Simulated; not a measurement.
## MnS: which magnetic order is lowest

Wanted: the moments of MnS and the energy of each order that was tried.

Program: an electronic-structure code. Level of theory: PBEsol with U = 4 eV on Mn d; plane-wave spin-polarised DFT, collinear, default PAW files, self-consistent single point. Results are calculated unless marked as measured.

The database entry behind the starting cell differs from later determinations by our own check (an axis about 0.2 % short against later determinations), so it need not match the best structure at ambient conditions.

**1. Starting point**

Symmetry: Fm-3m, No. 225, cubic system. The conventional cell has a = 5.209 Å, b = 5.209 Å, c = 5.209 Å, α = 90.00°, β = 90.00°, γ = 90.00°. Mn has 6 S at 2.60 Å nearest. S has 6 Mn at 2.60 Å nearest. Farther neighbours and most contacts between anions are not listed.

**2. Run 1 (ferro +)**

The first start has every moment pointing the same way.

input.yaml reads:

```yaml
crystal:
  lattice:
    - [0.0, 2.6045, 2.6045]
    - [2.6045, 0.0, 2.6045]
    - [2.6045, 2.6045, 0.0]
  atoms:
    - { symbol: Mn, position: [0.0, 0.0, 0.0], spin: 4.5 }
    - { symbol: S, position: [0.5, 0.5, 0.5] }
magnetization:
  spin_polarized: true
kpoints:
  mp_grid: { grid: [10, 10, 10] }
hamiltonian:
  xc: pbesol
  hubbard: { sites: [{ species: Mn, l: d, u_eff: 4.0 }] }
scf:
  occupations: { method: fermi_dirac, width: 0.1 }
checkpoint:
  write: ground.run
  compress: false
  write_wavefunctions: false
  write_every: 100000
```

Launch:

```sh
$ dft run input.yaml --threads 4 --pin off --max-ram 8192MiB --backend cpu --events-out ev --progress --plain --runs-dir out
```

Numbers of over 12 decimals in the logs are rounded to 6 here.

What it wrote:

```text
Mn: projections on atomic orbitals take those of the free atom [Ne] 3s2 3p6 3d5 4s2, of charge +0.00 (hamiltonian.pseudopotentials.projection_atoms); the dataset's partial waves leave at most 9.0e-7 of an orbital's norm unspanned inside its sphere
S: projections on atomic orbitals take those of the free atom [Ne] 3s2 3p4, of charge +0.00 (hamiltonian.pseudopotentials.projection_atoms); the dataset's partial waves leave at most 1.6e-7 of an orbital's norm unspanned inside its sphere
Engine: dft, aarch64-unknown-linux-gnu
Pseudopotentials: kind: paw
Pseudopotential: Mn, paw, valence charge 15, recommended cutoff 420 eV (normal), Mn.paw
Pseudopotential: S, paw, valence charge 6, recommended cutoff 420 eV (normal), S.paw
Functional definition: PBEsol
  exchange = pbesol_x
  correlation = pbesol_c
Crystal: 2 atoms, lattice volume = 35.335 Å³
Basis set: ecut = 420 eV, 701 PW (Γ)
Bands: 17, of which v1, the nominal top of the filled ones, is band 11 counted from 1 (10 counted from 0)
Symmetry: 48 space group operations
Space group: Fm-3m (ITA 225), of the structure as read, at distance tolerance 3.3e-5 Å
Magnetic group: BNS 225.116 (UNI 1618), of the structure as read, at distance tolerance 3.3e-5 Å
k-points: 47 of 1000
Non-local potential: Mn, projectors of the file, l = 0: 3, l = 1: 2, l = 2: 3, l = 3: 1
Non-local potential: S, projectors of the file, l = 0: 2, l = 1: 2, l = 2: 2
PAW form: soft (Blöchl's): semilocal exchange-correlation on the pseudo side does not see the compensation charge
PAW frozen core: Mn, regenerated for the run's functional, and the local potential with it (the file was generated under x = pbe(κ = 0.804, μ = 0.219515), c = pbe(β = 0.066725))
PAW frozen core: S, regenerated for the run's functional, and the local potential with it (the file was generated under x = pbe(κ = 0.804, μ = 0.219515), c = pbe(β = 0.066725))
PAW one-centre angular grid: Mn, 590 points (default); XC on 64 Gauss nodes
PAW one-centre angular grid: S, 110 points (default); XC on 64 Gauss nodes
Initial density: superposition of atomic densities (chi_scale 0.1, normalization cell, long waves kept (reshape's long-wave potential 0.00 eV rms))
Starting moments: Σ|m| = 4.5 μB on 1 of 2 sites
Initial wavefunctions: pseudopotential atomic-orbital guess
Functional: x = pbesol(κ = 0.804, μ = 0.123457), c = pbesol(β = 0.046)
SCF iter   1: F=—  HF=-4753.596833 eV  |F-HF|=—  |Δ(HF+E_count)|=         —  Δρ=5.91e-2 (↑5.91e-2 ↓2.71e-2)  dr2=1.66e0  dr2_m=2.04e-1  M=4.963 μB ∫|m|=4.963 μB  β_m=1.00  ethr=3.10e-3  ⟨swp⟩=4.3  Hψ=7423  notcnv=0
preconditioner: auto → Kerker (q_TF=auto, 2.502 Å⁻¹)  [metal: Δε(μ)=0.162 eV  Ē_g=10.621 eV  σ=0.100 eV  W_gap=0.38  n_scr=14 (ndim 8)  ℏωp=22.5 eV  f_vac=0.000  D(μ)=0.27/eV (n_scr^D=0)]
spin=Collinear: Kerker preconditioning applied to the charge; magnetization (m = ρ↑ − ρ↓) channel mixes plain (no charge-response kernel on spin).
SCF iter   2: F=—  HF=-4753.504124 eV  |F-HF|=—  |Δ(HF+E_count)|=   9.27e-2  Δρ=2.31e-2 (↑2.31e-2 ↓1.26e-2)  dr2=3.62e-1  dr2_m=1.64e-2  M=4.997 μB ∫|m|=4.997 μB  β_m=1.00  ethr=3.10e-3  ⟨swp⟩=2.0  Hψ=3269  notcnv=0  defer=9
preconditioner: auto → none  [insulator: Δε(μ)=0.479 eV  Ē_g=10.766 eV  σ=0.100 eV  W_gap=0.78  n_scr=14 (ndim 8)  ℏωp=22.5 eV  f_vac=0.000  D(μ)=0.03/eV (n_scr^D=0)  ε∞_Penn≈5.4]
SCF iter   3: F=—  HF=-4753.532135 eV  |F-HF|=—  |Δ(HF+E_count)|=   2.80e-2  Δρ=6.85e-3 (↑6.85e-3 ↓5.20e-3)  dr2=3.33e-2  dr2_m=1.95e-3  M=4.999 μB ∫|m|=4.999 μB  β_m=1.00  ethr=1.72e-3  ⟨swp⟩=2.2  Hψ=2566  notcnv=0  defer=9
SCF iter   4: F=—  HF=-4753.590577 eV  |F-HF|=—  |Δ(HF+E_count)|=   5.84e-2  Δρ=3.68e-3 (↑3.68e-3 ↓2.02e-3)  dr2=3.66e-3  dr2_m=5.42e-4  M=4.999 μB ∫|m|=4.999 μB  β_m=1.00  ethr=1.59e-4  ⟨swp⟩=2.2  Hψ=3002  notcnv=0  defer=9
SCF iter   5: F=—  HF=-4753.622569 eV  |F-HF|=—  |Δ(HF+E_count)|=   3.20e-2  Δρ=7.49e-4 (↑4.37e-4 ↓7.49e-4)  dr2=1.23e-4  dr2_m=8.61e-5  M=4.999 μB ∫|m|=4.999 μB  β_m=0.30  ethr=1.74e-5  ⟨swp⟩=2.0  Hψ=3101  notcnv=0  defer=9
Mixer restart at iter 5: flushing history
spin-set hold released at iteration 5 (site moments contracting): the magnetisation degrees of freedom join the quasi-Newton model from the next iteration; the mixer history was flushed
SCF iter   6: F=—  HF=-4753.635126 eV  |F-HF|=—  |Δ(HF+E_count)|=   1.26e-2  Δρ=5.49e-4 (↑3.12e-4 ↓5.49e-4)  dr2=6.79e-5  dr2_m=4.35e-5  M=4.999 μB ∫|m|=4.999 μB  β_m=0.65  ethr=5.85e-7  ⟨swp⟩=2.3  Hψ=1854  notcnv=0  defer=9
SCF iter   7: F=—  HF=-4753.647334 eV  |F-HF|=—  |Δ(HF+E_count)|=   1.22e-2  Δρ=8.47e-5 (↑8.47e-5 ↓5.75e-5)  dr2=1.66e-6  dr2_m=1.31e-6  M=5.000 μB ∫|m|=5.000 μB  β_m=0.65  ethr=3.23e-7  ⟨swp⟩=2.0  Hψ=2601  notcnv=0  defer=8
SCF iter   8: F=—  HF=-4753.647335 eV  |F-HF|=—  |Δ(HF+E_count)|=   9.16e-7  Δρ=6.68e-5 (↑6.68e-5 ↓4.44e-5)  dr2=2.21e-6  dr2_m=3.64e-7  M=5.000 μB ∫|m|=5.000 μB  β_m=0.55  ethr=7.89e-9  ⟨swp⟩=2.0  Hψ=2571  notcnv=0  defer=8
SCF iter   9: F=—  HF=-4753.647334 eV  |F-HF|=—  |Δ(HF+E_count)|=   4.62e-7  Δρ=2.32e-5 (↑2.32e-5 ↓1.68e-5)  dr2=1.21e-7  dr2_m=8.70e-8  M=5.000 μB ∫|m|=5.000 μB  β_m=0.72  ethr=7.89e-9  ⟨swp⟩=2.0  Hψ=2290  notcnv=0  defer=8
SCF iter  10: F=-4753.647334 eV  HF=-4753.647334 eV  |F-HF|=3.16e-8  |Δ(HF+E_count)|=   6.83e-8  Δρ=9.91e-6 (↑4.62e-6 ↓9.91e-6)  dr2=5.37e-8  dr2_m=1.09e-8  M=5.000 μB ∫|m|=5.000 μB  ethr=4.76e-10  ⟨swp⟩=2.2  Hψ=2980  notcnv=0
SCF 1 converged in 10 iterations: F = -4753.647334 eV  dr2 = 5.37e-8
  greatest PAW one-centre occupation: 1.003 electrons in one spin orbital (limit 2), on the Mn atom at site 0 (counted from 0), in its partial waves of l = 1
SCF converged after 10 iterations
Magnetization: 4.9996 μB (12.9998 up, 8.0002 down)
Absolute magnetization: 4.9996 μB (∫|ρ↑−ρ↓|, with the PAW one-centre terms)
Spin contamination: 0.0112 ħ² per cell (⟨S²⟩ above its minimum at these occupations)
Per-site moments (μB) at R_I (Å): [(4.491323, 1.074356), (0.113434, 1.074356)]
Free energy (F): -4753.647334 eV
Harris-Foulkes:  -4753.647334 eV  (|F-HF|=3.16e-8)
Internal energy: -4753.646897 eV  (E = F + TS)
E sigma→0 (E₀):  -4753.647116 eV
Entropy (-TS):   -0.000437 eV (-0.218 meV/atom)
Fermi energy:    10.570878 eV
--- Per-component energies (eV) ---
  E_band       = -310.707468
  E_kinetic    = 404.825460
  E_local      = -2451.376756  (includes V_loc(G=0)·N_el)
  E_nonlocal   = 283.202272
  E_hartree    = 1001.578126
  E_xc         = -206.124890
  E_vxc        = -228.635802  (∫ρ·V_xc dr)
  E_hubbard    = 0.562271  (on-site DFT+U / exact-exchange correction)
  E_vhub       = -9.386754  (the Hubbard potential's part of the band-sum identity)
  E_paw        = -1861.430795  (= ΣΔE_a)
  E_vpaw       = -312.499372  (= ΣTr[D̂ρ^β])
  E_aug_tail   = -0.000008  (compensation charges beyond the density's cutoff)
  E_ewald      = -1925.114175
  E_core_change = 0.231600  (= ΣΔE_core)
  E_smearing   = -0.000437  (= −TS)
  E_closure    = -0.000000  (closes the sum)
  Σ components = -4753.647334   (vs F -4753.647334, Δ=0.00e0)
Occupation matrices written to <dir>
```

Run time: 2.5 s. Hardware: 4 threads of Arm Neoverse N1, shared host; peak memory 0.34 GiB.

The column dr2 measures how far the density is from self-consistency, as an energy; F and HF (Harris–Foulkes) agree once it is small.

Site moment by atom:

```tsv
atom	site moment (μB)
Mn1	4.49
S2	0.11
```

The run ends ferromagnetic, with moments up to 4.49 μB.

**3. Run 2 (antiferro q=(0,1/2,1/2) +−)**

Wavevectors q are in fractions of the reciprocal vectors of the first cell as typed.

Opposed moments come next; the k mesh has the same density, so that energies compare.

The cell is doubled to 4 atoms to hold this order.

input.yaml, the sections that differ from step 2:

```yaml
crystal:
  lattice:
    - [0.0, 2.6045, 2.6045]
    - [5.209, 0.0, 5.209]
    - [5.209, 2.6045, 2.6045]
  atoms:
    - { symbol: Mn, position: [0.0, 0.0, 0.0], spin: 4.5 }
    - { symbol: Mn, position: [0.0, 0.5, 0.0], spin: -4.5 }
    - { symbol: S, position: [0.5, 0.0, 0.5] }
    - { symbol: S, position: [0.5, 0.5, 0.5] }
kpoints:
  mp_grid: { grid: [10, 5, 10] }
# magnetization, hamiltonian, scf, checkpoint: as in step 2
```

What it wrote:

```text
[...]
Crystal: 4 atoms, lattice volume = 70.670 Å³
Basis set: ecut = 420 eV, 1393 PW (Γ)
Bands: 31, of which v1, the nominal top of the filled ones, is band 21 counted from 1 (20 counted from 0)
Symmetry: 16 space group operations
[...]
k-points: 63 of 500
[...]
Starting moments: Σ|m| = 9 μB on 2 of 4 sites
Starting magnetic order: antiferromagnet; a translation exchanges its spin sublattices: spin-degenerate at every k-point
[...]
SCF iter   1: F=—  HF=-9507.256400 eV  |F-HF|=—  |Δ(HF+E_count)|=         —  Δρ=4.57e-2 (↑4.57e-2 ↓4.57e-2)  dr2=3.41e0  dr2_m=3.72e-1  M=0.000 μB ∫|m|=9.454 μB  β_m=1.00  ethr=3.10e-3  ⟨swp⟩=4.2  Hψ=7265  notcnv=0
[...]
spin=Collinear: Resta preconditioning applied to the charge; magnetization (m = ρ↑ − ρ↓) channel mixes plain (no charge-response kernel on spin).
SCF iter   2: F=—  HF=-9507.004428 eV  |F-HF|=—  |Δ(HF+E_count)|=   2.52e-1  Δρ=1.68e-2 (↑1.68e-2 ↓1.68e-2)  dr2=5.56e-1  dr2_m=3.25e-2  M=0.000 μB ∫|m|=9.607 μB  β_m=1.00  ethr=3.10e-3  ⟨swp⟩=2.3  Hψ=3746  notcnv=0  defer=60
[...]
SCF iter  11: F=-9507.329326 eV  HF=-9507.329326 eV  |F-HF|=6.89e-9  |Δ(HF+E_count)|=   6.47e-8  Δρ=2.16e-6 (↑2.16e-6 ↓2.16e-6)  dr2=1.19e-8  dr2_m=6.90e-11  M=0.000 μB ∫|m|=9.699 μB  ethr=2.38e-10  ⟨swp⟩=2.9  Hψ=3808  notcnv=0
SCF 1 converged in 11 iterations: F = -9507.329326 eV  dr2 = 1.19e-8
[...]
SCF converged after 11 iterations
Magnetization: 0.0000 μB (21.0000 up, 21.0000 down)
Absolute magnetization: 9.6989 μB (∫|ρ↑−ρ↓|, with the PAW one-centre terms)
[...]
Per-site moments (μB) at R_I (Å): [(4.468013, 1.074356), (-4.468013, 1.074356), (-0.036428, 1.074356), (0.036428, 1.074356)]
Free energy (F): -9507.329326 eV
[...]
Internal energy: -9507.328946 eV  (E = F + TS)
E sigma→0 (E₀):  -9507.329136 eV
Entropy (-TS):   -0.000380 eV (-0.095 meV/atom)
Fermi energy:    10.579669 eV
[...]
Occupation matrices written to <dir>
```

The job ended after 6.2 s (4 threads; peak memory 0.56 GiB).

Site moment by atom:

```tsv
atom	site moment (μB)
Mn1	4.47
Mn2	-4.47
S3	-0.04
S4	0.04
```

The run ends antiferromagnetic, with moments up to 4.47 μB, 8.66 meV an atom below the first run in free energy.

**4. Order 3, typed as antiferro q=(0,0,1/2) +−**

A self-consistent run from these starting moments shows which magnetic state they lead to.

This order needs a doubled cell of 4 atoms.

This run holds the same structure in another cell (b 7.367 → 3.683 Å, c 6.380 → 7.367 Å, α 30.0 → 60.0°, β 54.7 → 60.0°).

input.yaml, the sections that differ from step 3:

```yaml
crystal:
  lattice:
    - [0.0, 2.6045, 2.6045]
    - [2.6045, 0.0, 2.6045]
    - [5.209, 5.209, 0.0]
  atoms:
    - { symbol: Mn, position: [0.0, 0.0, 0.0], spin: 4.5 }
    - { symbol: Mn, position: [0.0, 0.0, 0.5], spin: -4.5 }
    - { symbol: S, position: [0.5, 0.5, 0.25] }
    - { symbol: S, position: [0.5, 0.5, 0.75] }
kpoints:
  mp_grid: { grid: [10, 10, 5] }
# magnetization, hamiltonian, scf, checkpoint: as in step 3
```

What it wrote:

```text
[...]
Crystal: 4 atoms, lattice volume = 70.670 Å³
Basis set: ecut = 420 eV, 1401 PW (Γ)
Bands: 31, of which v1, the nominal top of the filled ones, is band 21 counted from 1 (20 counted from 0)
Symmetry: 12 space group operations
[...]
k-points: 58 of 500
[...]
Starting moments: Σ|m| = 9 μB on 2 of 4 sites
[...]
Per-site moments (μB) at R_I (Å): [(4.407805, 1.074356), (-4.407805, 1.074356), (2.066665486063473e-16, 1.074356), (-2.1322735957768233e-16, 1.074356)]
Free energy (F): -9507.400890 eV
[...]
Internal energy: -9507.400889 eV  (E = F + TS)
E sigma→0 (E₀):  -9507.400890 eV
Entropy (-TS):   -0.000002 eV (-0.000 meV/atom)
Fermi energy:    10.521610 eV
[...]
Occupation matrices written to <dir>
[key lines of the parts left out:]
SCF converged after 11 iterations
Magnetization: 0.0000 μB (21.0000 up, 21.0000 down)
```

Wall time 6.1 s (4 threads); peak memory 0.54 GiB.

Site moment by atom:

```tsv
atom	site moment (μB)
Mn1	4.41
Mn2	-4.41
S3	0.00
S4	0.00
```

The run ends antiferromagnetic, with moments up to 4.41 μB, 26.6 meV an atom below the first run in free energy.

**5. Energies of the orders**

Lowest of the starts tried; no proof of the ground state. Ranking, by row:

```tsv
typed order	final state	order kept	energy over the lowest (meV an atom)	energy (meV a magnetic atom)	largest moment (μB)	net moment (μB a cell)	atoms
antiferro q=(0,0,1/2) +-	antiferromagnetic	yes	0	0	4.408	0	4
antiferro q=(0,1/2,1/2) +-	antiferromagnetic	yes	17.89	35.78	4.468	0	4
ferro +	ferromagnetic	yes	26.55	53.11	4.491	5	2
```

**6. Against a Heisenberg model**

Couplings from a run on the lowest state (constrained moments), the nearest shells, then any above a tenth of the largest J:

```tsv
pair	distance (Å)	mean J (meV)	range within the shell (meV)
Mn–Mn	3.68	-0.644	0.040
Mn–Mn	5.21	-2.18	0
Mn–Mn	6.38	-0.104	0.024
Mn–Mn	7.37	-0.230	0.013
Mn–Mn	8.24	-0.0946	0
Mn–Mn	9.02	-0.0226	0
Mn–Mn	9.75	9.0e-4	0
Mn–Mn	10.42	0.0198	0
```

With E = −Σ J e·e over ordered pairs, summed pair by pair out to 11.05 Å, the orders cost (meV a magnetic atom):

```tsv
typed order	self-consistent	from the couplings
antiferro q=(0,0,1/2) +-	0.0	0.0
antiferro q=(0,1/2,1/2) +-	35.8	22.4
ferro +	53.1	39.2
```

**7. Results**

| Property | Result |
| --- | --- |
| lowest state found | antiferromagnetic (typed antiferro q=(0,0,1/2) +−) |
| largest site moment in that state | 4.41 μB |
| net moment a cell in that state | 0 μB |
| next state | antiferromagnetic, 35.8 meV a magnetic atom higher |

**Reading.** Of the runs that finished, the antiferromagnetic state from the start «antiferro q=(0,0,1/2) +−» lies lowest, with moments up to 4.41 μB, 36 meV a magnetic atom below the next, another antiferromagnetic state. The moments on Mn change by no more than 2 % between the orders, so they keep their size. The couplings rank the orders as the self-consistent runs do; the largest miss is 13.9 meV, on an order at 53.1 meV.

Caveats: Only 3 distinct end states were reached, which is no proof of the ground state: further patterns and wavevectors are not in the ranking. The cell is a database entry; whether it is the phase that this substance takes at low temperature was not checked, so the results belong to this structure alone.

[Logs and program files are shortened in this print: banners, set-up blocks, solver, clock and traceback lines can be left out without a mark of their own.]

[Logs are printed without paths, hosts, clocks, repeated set-up lines and the standing remarks that a program may print on its own settings, such as how far it seeks lower states.]

[Hosts, paths, dates, database ids (printed as entryN), source tags and the programs' standing remarks are cut or masked in the printed files.]

[Where a cell is said to come from a database of computed structures, the database is the Materials Project.]
